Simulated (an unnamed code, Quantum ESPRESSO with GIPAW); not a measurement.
**CH6IN: NMR parameters from first principles**

Wanted: NMR shieldings and quadrupolar couplings for each site of CH6IN.

Main program and level: Quantum ESPRESSO with GIPAW 8.0dev (patched build); DFT, PBEsol, plane-wave PAW (pslibrary 1.0.0 recipes), scalar-relativistic, GIPAW; a patched development version of the program.

### Step 1. Set-up

Symmetry: P2_1/m, No. 11, monoclinic system. The conventional cell has a = 5.184 Å, b = 5.180 Å, c = 9.172 Å, α = 90.00°, β = 90.12°, γ = 90.00°. I has 2 H at 2.46 Å nearest. N has 3 H at 1.04 to 1.06 Å and 1 C at 1.48 Å nearest. Nearest to C lie 3 H at 1.10 Å and 1 N at 1.48 Å. Nearest to H lie 1 C at 1.10 Å. H has 1 C at 1.10 Å nearest. Nearest to H lie 1 N at 1.06 Å. Farther neighbours and most contacts between anions are not listed.

The cell is a computed entry of the Materials Project; it need not be the form that is stable at ambient conditions.

This structure had its atoms relaxed beforehand (DFT, PBEsol, plane-wave PAW (pslibrary 1.0.0 recipes), Quantum ESPRESSO with GIPAW), starting from the database entry, since shieldings follow bond lengths closely.

### Step 2. Ground state

First the ground state. The response equations take the occupied wavefunctions as exact, so conv_thr is set much tighter than for an energy. No empty states are asked for: the response is solved without them. The mesh has a spacing of 0.35 Å⁻¹ at most. The PAW files were made with ld1.x from the pslibrary 1.0.0 recipes, with GIPAW reconstruction switched on.

Input file scf.in:

```
&control
  calculation = 'scf'
  prefix = 'x'
  outdir = './tmp/'
  pseudo_dir = './'
/
&system
  ibrav = 0
  nat = 18
  ntyp = 4
  ecutwfc = 55
  ecutrho = 340
  nbnd = 22
/
&electrons
  conv_thr = 1.0d-10
  mixing_beta = 0.7
  electron_maxstep = 100
/
ATOMIC_SPECIES
  I 126.904 I.pbesol-n-kjpaw_psl.1.0.0-gipaw.UPF
  N 14.007 N.pbesol-n-kjpaw_psl.1.0.0-gipaw.UPF
  C 12.011 C.pbesol-n-kjpaw_psl.1.0.0-gipaw.UPF
  H 1.008 H.pbesol-kjpaw_psl.1.0.0-gipaw.UPF
CELL_PARAMETERS angstrom
  5.18384300 0.00000000 0.00000000
  0.00000000 5.17999100 0.00000000
  -0.01934800 0.00000000 9.17213300
ATOMIC_POSITIONS crystal
  I 0.76782739 0.25000000 0.18113961
  I 0.23217261 0.75000000 0.81886039
  N 0.68362485 0.25000000 0.79885988
  N 0.31637515 0.75000000 0.20114012
  C 0.77401094 0.25000000 0.64637453
  C 0.22598906 0.75000000 0.35362547
  H 0.89228787 0.42331964 0.62896502
  H 0.60650781 0.25000000 0.57283497
  H 0.89228787 0.07668036 0.62896502
  H 0.56732301 0.41293779 0.81978439
  H 0.56732301 0.08706221 0.81978439
  H 0.83287125 0.25000000 0.87472827
  H 0.10771213 0.57668036 0.37103498
  H 0.39349219 0.75000000 0.42716503
  H 0.10771213 0.92331964 0.37103498
  H 0.43267699 0.58706221 0.18021561
  H 0.43267699 0.91293779 0.18021561
  H 0.16712875 0.75000000 0.12527173
K_POINTS automatic
  4 4 2 1 1 1
```

Launch:

```
$ mpirun -np 4 pw.x -nk 4 -in scf.in > scf.out
```

The program printed:

```text
[...]
as large as its charge; the limit is 4.5
     Functions over the limit replaced by smooth ones with the moment of the charge, as mend_augmentation asks: 1
[...]
as large as its charge; the limit is 4.5
     Functions over the limit replaced by smooth ones with the moment of the charge, as mend_augmentation asks: 2
     This moves results (see INPUT_PW). Waves and levels in the save fit builds from 8.0dev_s219 on
     using ibrav=0 with symmetry is DISCOURAGED, use correct ibrav instead

     bravais-lattice index     =            0
     lattice parameter (alat)  =       9.7960  a.u.
     unit-cell volume          =    1662.0642 (a.u.)^3
     number of atoms/cell      =           18
     number of atomic types    =            4
     number of electrons       =        44.00
     number of Kohn-Sham states=           22
     kinetic-energy cutoff     =      55.0000  Ry
     charge density cutoff     =     340.0000  Ry
     scf convergence threshold =      1.0E-10
     mixing beta               =       0.7000
     number of iterations used =            8  plain     mixing
     Exchange-correlation= SLA-PW-PSX-PSC
                           (   1   4  10   8   0   0   0)
[...]
I                 7.00   126.90400     I ( 1.00)
     N                 5.00    14.00700     N ( 1.00)
     C                 4.00    12.01100     C ( 1.00)
     H                 1.00     1.00800     H ( 1.00)

      4 Sym. Ops., with inversion, found ( 2 have fractional translation)
[...]
number of k points=     8
[...]
Dense  grid:   175979 G-vectors     FFT dimensions: (  60,  60, 108)

     Smooth grid:    91515 G-vectors     FFT dimensions: (  48,  48,  81)

     Check: negative core charge=   -0.000004

     Initial potential from superposition of free atoms

     starting charge      43.9996, renormalised to      44.0000
     Starting wfcs are   36 randomized atomic wfcs

     Self-consistent Calculation

     iteration #  1     ecut=    55.00 Ry     beta= 0.70
     Davidson diagonalization with overlap
     ethr =  1.00E-02,  avg # of iterations =  2.0

     total energy              =    -851.56390733 Ry
     estimated scf accuracy    <       1.26864560 Ry

     iteration #  2     ecut=    55.00 Ry     beta= 0.70
     Davidson diagonalization with overlap
     ethr =  2.88E-03,  avg # of iterations =  2.0

     total energy              =    -851.84945789 Ry
     estimated scf accuracy    <       0.35298971 Ry

     iteration #  3     ecut=    55.00 Ry     beta= 0.70
     Davidson diagonalization with overlap
     ethr =  8.02E-04,  avg # of iterations =  2.0

     total energy              =    -851.91661078 Ry
     estimated scf accuracy    <       0.01409425 Ry

[...]
total energy              =    -851.92009220 Ry
[...]
iteration # 10     ecut=    55.00 Ry     beta= 0.70
     Davidson diagonalization with overlap
     ethr =  2.52E-11,  avg # of iterations =  4.8

     total energy              =    -851.92009220 Ry
     estimated scf accuracy    <          3.3E-09 Ry

     iteration # 11     ecut=    55.00 Ry     beta= 0.70
     Davidson diagonalization with overlap
     ethr =  7.46E-12,  avg # of iterations =  2.0

     End of self-consistent calculation
     [one-electron energies left out]

!    total energy              =    -851.92009221 Ry
     total all-electron energy =    -28838.226683 Ry
     estimated scf accuracy    <          7.9E-11 Ry

     The total energy is the sum of the following terms:
     one-electron contribution =     -73.56441182 Ry
     hartree contribution      =      50.52674285 Ry
     xc contribution           =     -60.21406152 Ry
     ewald contribution        =     -60.54558683 Ry
     one-center paw contrib.   =    -708.12277489 Ry

     convergence has been achieved in  11 iterations
[...]
JOB DONE.
```

Wall time 26 s (4 MPI ranks of Arm Neoverse V1, shared host); peak memory 1.3 GiB.

It converged in 11 cycles to an estimated accuracy of 8e-11 Ry, on 8 irreducible k-points.

### Step 3. Shieldings

The job finds the current that a weak uniform field induces (applied as a long wave, q_gipaw) and the field that this current makes at each nucleus. On atoms with p or d valence electrons much of the paramagnetic part arises close to the nucleus, where the PAW partial waves rebuild the true states. pawproj makes the reconstruction use the PAW data sets' own projectors.

Input file nmr.in:

```
&inputgipaw
  job = 'nmr'
  prefix = 'x'
  tmp_dir = './tmp/'
  restart_mode = 'from_scratch'
  verbosity = 'low'
  q_gipaw = 0.01
  spline_ps = .true.
  conv_threshold = 1.0d-11
  use_nmr_macroscopic_shape = .false.
  pawproj(1) = .true.
  pawproj(2) = .true.
  pawproj(3) = .true.
  pawproj(4) = .true.
/
```

Launch:

```
$ mpirun -np 4 gipaw.x -in nmr.in > nmr.out
```

The program printed:

```text
[banner, memory and clock lines left out]
[a note of our patched build left out]

     Parallelizing q-star over 1 images

     IMPORTANT: XC functional enforced from input :
     Exchange-correlation= PBESOL
                           (   1   4  10   8   0   0   0)
     Any further DFT definition will be discarded
     Please, verify this is what you really want

     In I.pbesol-n-kjpaw_psl.1.0.0-gipaw.UPF the largest augmentation function (projectors 1 and 4, L = 1) is 6.5 times
     as large as its charge; the limit is 4.5
     Functions over the limit replaced by smooth ones with the moment of the charge, as in the saved run: 1

     In N.pbesol-n-kjpaw_psl.1.0.0-gipaw.UPF the largest augmentation function (projectors 1 and 4, L = 1) is 9.4 times
     as large as its charge; the limit is 4.5
     Functions over the limit replaced by smooth ones with the moment of the charge, as in the saved run: 2

     Check: negative core charge=   -0.000004
[...]
projs nearly linearly dependent: l=0  n1,n2= 1, 2  s=  0.99970544
[...]
alpha_pv=     37.2348 eV

     spline_ps is .false., expect some extrapolation errors

     q-space interpolation up to    66.00 Rydberg

     GIPAW job: nmr
     NMR macroscopic correction: no
[...]
Computing the magnetic susceptibility     isolve=0    ethr=  0.1000E-10
     Starting from scratch
     k-point #    1 of     8      pool #  1    cpu time:       1.6
[...]
End of magnetic susceptibility calculation

     f-sum rule (1st term):
           -44.4947          0.0000          0.0029
             0.0000        -44.4886          0.0000
             0.0035          0.0000        -44.4800

     f-sum rule (2nd term):
            -0.2701          0.0000         -0.0029
             0.0000         -0.2760          0.0000
            -0.0031          0.0000         -0.2556

     f-sum rule (should be   -44.7718):
           -44.7647          0.0000          0.0000
             0.0000        -44.7646          0.0000
             0.0005          0.0000        -44.7356

[... susceptibilities left out ...]
     Contributions to the NMR chemical shifts: -------------------------------

     Macroscopic shape contribution in ppm:                    0.00
             0.0000          0.0000          0.0000
             0.0000          0.0000          0.0000
             0.0000          0.0000          0.0000

     Core contribution in ppm:

     Atom  1  I   pos: (  0.767151  0.249814  0.320503)  core sigma:        5695.55
     Atom  2  I   pos: (  0.229116  0.749443  1.448866)  core sigma:        5695.55
     Atom  3  N   pos: (  0.680643  0.249814  1.413478)  core sigma:         235.22
     Atom  4  N   pos: (  0.315624  0.749443  0.355891)  core sigma:         235.22
     Atom  5  C   pos: (  0.771598  0.249814  1.143675)  core sigma:         199.99
     Atom  6  C   pos: (  0.224669  0.749443  0.625694)  core sigma:         199.99
     Atom  7  H   pos: (  0.889940  0.423005  1.112871)  core sigma:           0.00
     Atom  8  H   pos: (  0.604370  0.249814  1.013557)  core sigma:           0.00
     Atom  9  H   pos: (  0.889940  0.076623  1.112871)  core sigma:           0.00
     Atom 10  H   pos: (  0.564263  0.412631  1.450501)  core sigma:           0.00
     Atom 11  H   pos: (  0.564263  0.086998  1.450501)  core sigma:           0.00
     Atom 12  H   pos: (  0.829606  0.249814  1.547717)  core sigma:           0.00
     Atom 13  H   pos: (  0.106327  0.576252  0.656498)  core sigma:           0.00
     Atom 14  H   pos: (  0.391898  0.749443  0.755813)  core sigma:           0.00
     Atom 15  H   pos: (  0.106327  0.922634  0.656498)  core sigma:           0.00
     Atom 16  H   pos: (  0.432004  0.586626  0.318868)  core sigma:           0.00
     Atom 17  H   pos: (  0.432004  0.912259  0.318868)  core sigma:           0.00
     Atom 18  H   pos: (  0.166661  0.749443  0.221652)  core sigma:           0.00

     Bare contribution in ppm:

     Atom  1  I   pos: (  0.767151  0.249814  0.320503)  bare sigma:          58.14
[...]
Atom  2  I   pos: (  0.229116  0.749443  1.448866)  bare sigma:          58.14
[...]
Atom  3  N   pos: (  0.680643  0.249814  1.413478)  bare sigma:          28.56
[...]
Atom  4  N   pos: (  0.315624  0.749443  0.355891)  bare sigma:          28.56
[...]
Atom  5  C   pos: (  0.771598  0.249814  1.143675)  bare sigma:          -3.47
[...]
Atom  6  C   pos: (  0.224669  0.749443  0.625694)  bare sigma:          -3.47
[...]
Atom  7  H   pos: (  0.889940  0.423005  1.112871)  bare sigma:          18.81
[...]
Atom  8  H   pos: (  0.604370  0.249814  1.013557)  bare sigma:          19.73
[...]
Atom  9  H   pos: (  0.889940  0.076623  1.112871)  bare sigma:          18.81
[...]
Atom 10  H   pos: (  0.564263  0.412631  1.450501)  bare sigma:          13.32
[...]
Atom 11  H   pos: (  0.564263  0.086998  1.450501)  bare sigma:          13.32
[...]
Atom 12  H   pos: (  0.829606  0.249814  1.547717)  bare sigma:          16.05
[...]
Atom 13  H   pos: (  0.106327  0.576252  0.656498)  para_oo sigma:           0.00
[...]
Atom 14  H   pos: (  0.391898  0.749443  0.755813)  para_oo sigma:           0.00
[...]
Atom 15  H   pos: (  0.106327  0.922634  0.656498)  para_oo sigma:           0.00
[...]
Atom 16  H   pos: (  0.432004  0.586626  0.318868)  para_oo sigma:           0.00
[...]
Atom 17  H   pos: (  0.432004  0.912259  0.318868)  para_oo sigma:           0.00
[...]
Atom 18  H   pos: (  0.166661  0.749443  0.221652)  para_oo sigma:           0.00
[...]
Paramagnetic US L_R Q_R contribution in ppm:

     Atom  1  I   pos: (  0.767151  0.249814  0.320503)  para_lq sigma:         830.79
[...]
Atom  2  I   pos: (  0.229116  0.749443  1.448866)  para_lq sigma:         830.79
[...]
Atom  3  N   pos: (  0.680643  0.249814  1.413478)  para_lq sigma:         -46.50
[...]
Atom  4  N   pos: (  0.315624  0.749443  0.355891)  para_lq sigma:         -46.50
[...]
Atom  5  C   pos: (  0.771598  0.249814  1.143675)  para_lq sigma:         -24.28
[...]
Atom  6  C   pos: (  0.224669  0.749443  0.625694)  para_lq sigma:         -24.28
[...]
Atom  7  H   pos: (  0.889940  0.423005  1.112871)  para_lq sigma:           0.00
[...]
Atom  8  H   pos: (  0.604370  0.249814  1.013557)  para_lq sigma:           0.00
[...]
Atom  9  H   pos: (  0.889940  0.076623  1.112871)  para_lq sigma:           0.00
[...]
Atom 10  H   pos: (  0.564263  0.412631  1.450501)  para_lq sigma:           0.00
[...]
Atom 11  H   pos: (  0.564263  0.086998  1.450501)  para_lq sigma:           0.00
[...]
Atom 12  H   pos: (  0.829606  0.249814  1.547717)  para_lq sigma:           0.00
[...]
Atom 13  H   pos: (  0.106327  0.576252  0.656498)  para_lq sigma:           0.00
[...]
Atom 14  H   pos: (  0.391898  0.749443  0.755813)  para_lq sigma:           0.00
[...]
Atom 15  H   pos: (  0.106327  0.922634  0.656498)  para_lq sigma:           0.00
[...]
Atom 16  H   pos: (  0.432004  0.586626  0.318868)  para_lq sigma:           0.00
[...]
Atom 17  H   pos: (  0.432004  0.912259  0.318868)  para_lq sigma:           0.00
[...]
Atom 18  H   pos: (  0.166661  0.749443  0.221652)  para_lq sigma:           0.00
[...]
Total NMR chemical shifts in ppm: ---------------------------------------
     (adopting the Simpson convention for anisotropy and asymmetry)-----------

     Atom  1  I   pos: (  0.767151  0.249814  0.320503)  Total sigma:        4831.10
          4962.0452          0.0000         85.5561
             0.0000       4980.2607          0.0000
            91.8630         -0.0000       4551.0023

     I       1    anisotropy:   -447.64    eta:    0.0004
[...]
Atom  2  I   pos: (  0.229116  0.749443  1.448866)  Total sigma:        4831.10
[... its tensor is left out ...]
     Atom  3  N   pos: (  0.680643  0.249814  1.413478)  Total sigma:         176.18
           183.2747         -0.0000          5.9273
             0.0000        179.8712          0.0000
             3.1833         -0.0000        165.4032

     N       3    anisotropy:    -17.81    eta:    0.3788
[...]
Atom  4  N   pos: (  0.315624  0.749443  0.355891)  Total sigma:         176.18
[... its tensor is left out ...]
     Atom  5  C   pos: (  0.771598  0.249814  1.143675)  Total sigma:         143.19
           135.6772          0.0000         -9.3717
             0.0000        131.7640          0.0000
           -10.2975          0.0000        162.1262

     C       5    anisotropy:     33.29    eta:    0.0296
[...]
Atom  6  C   pos: (  0.224669  0.749443  0.625694)  Total sigma:         143.19
[... its tensor is left out ...]
     Atom  7  H   pos: (  0.889940  0.423005  1.112871)  Total sigma:          19.90
            18.9905          5.5674          0.0798
             5.4261         20.5697          0.5388
            -0.8352         -0.6825         20.1260

     H       7    anisotropy:     -8.52    eta:    0.9215
[...]
Atom  8  H   pos: (  0.604370  0.249814  1.013557)  Total sigma:          20.82
            19.7199         -0.0000          2.1123
             0.0000         16.4399          0.0000
             2.6985         -0.0000         26.2977

     H       8    anisotropy:      9.40    eta:    0.3982
[...]
Atom  9  H   pos: (  0.889940  0.076623  1.112871)  Total sigma:          19.90
[... its tensor is left out ...]
     Atom 10  H   pos: (  0.564263  0.412631  1.450501)  Total sigma:          14.30
            16.1854        -13.8413         -2.0397
           -13.9566         21.2338          2.1427
            -2.5576          3.0154          5.4769

     H      10    anisotropy:     28.45    eta:    0.0272
[...]
Atom 11  H   pos: (  0.564263  0.086998  1.450501)  Total sigma:          14.30
[... its tensor is left out ...]
     Atom 12  H   pos: (  0.829606  0.249814  1.547717)  Total sigma:          17.06
            18.0479          0.0000          5.9154
             0.0000         11.0116         -0.0000
             5.8468         -0.0000         22.1144

     H      12    anisotropy:     13.87    eta:    0.3079
[...]
Atom 13  H   pos: (  0.106327  0.576252  0.656498)  Total sigma:          19.90
[... its tensor is left out ...]
     Atom 14  H   pos: (  0.391898  0.749443  0.755813)  Total sigma:          20.82
[... its tensor is left out ...]
     Atom 15  H   pos: (  0.106327  0.922634  0.656498)  Total sigma:          19.90
[... its tensor is left out ...]
     Atom 16  H   pos: (  0.432004  0.586626  0.318868)  Total sigma:          14.30
[... its tensor is left out ...]
     Atom 17  H   pos: (  0.432004  0.912259  0.318868)  Total sigma:          14.30
[... its tensor is left out ...]
     Atom 18  H   pos: (  0.166661  0.749443  0.221652)  Total sigma:          17.06
[... its tensor is left out ...]
```

Wall time 3.5 min (4 MPI ranks); peak memory 0.81 GiB.

The f-sum rule is met to 0.036 of 44.8 (0.08 %). Converged shieldings require that this miss be small, but a small miss does not prove them. This build smooths some augmentation functions of the files as it reads them, which, it says, moves results; by how much was not measured here.

From the symmetric part of each tensor, with principal values σ11 ≤ σ22 ≤ σ33: σ_iso is their mean, the span is σ33 − σ11 and the skew 3(σ_iso − σ22)/span. (gipaw.x prints an anisotropy in another convention.)

```csv
site,atom no.,atoms in cell,σ_iso (ppm),span (ppm),skew
I,1,2,4831,448,-1.00
N,3,2,176.2,20.1,-0.55
C,5,2,143.2,33.6,0.96
H(1),7,4,19.90,11.13,-0.06
H(2),8,2,20.82,10.64,0.53
H(3),10,4,14.30,28.71,0.96
H(4),12,2,17.06,15.29,0.63
```

The macroscopic shape term is switched off. For a spherical sample the valence susceptibility of this run would add about 7 ppm to every site, a rough estimate, since the susceptibility converges slowly and lacks part of the PAW terms. Differences within the crystal don't depend on it, but shieldings of different compounds can't be compared to better than a few ppm without it.

In this run the largest span among the lighter atoms is that of C (site symmetry m), with principal values 131.8, 132.4 and 165.4 ppm.

[end of part 1 of 2]

[Banner, clock, file and message-heading lines were taken out of the pw.x and gipaw.x logs.]

[Logs are printed without paths, hosts, clocks, repeated set-up lines and the standing remarks that a program may print on its own settings, such as how far it seeks lower states.]

[Hosts, paths, dates, database ids (printed as entryN), source tags and the programs' standing remarks are cut or masked in the printed files.]

[Where no reference line passes its bar on scatter, no shift is given, so a measured shift of this compound may stand uncompared.]
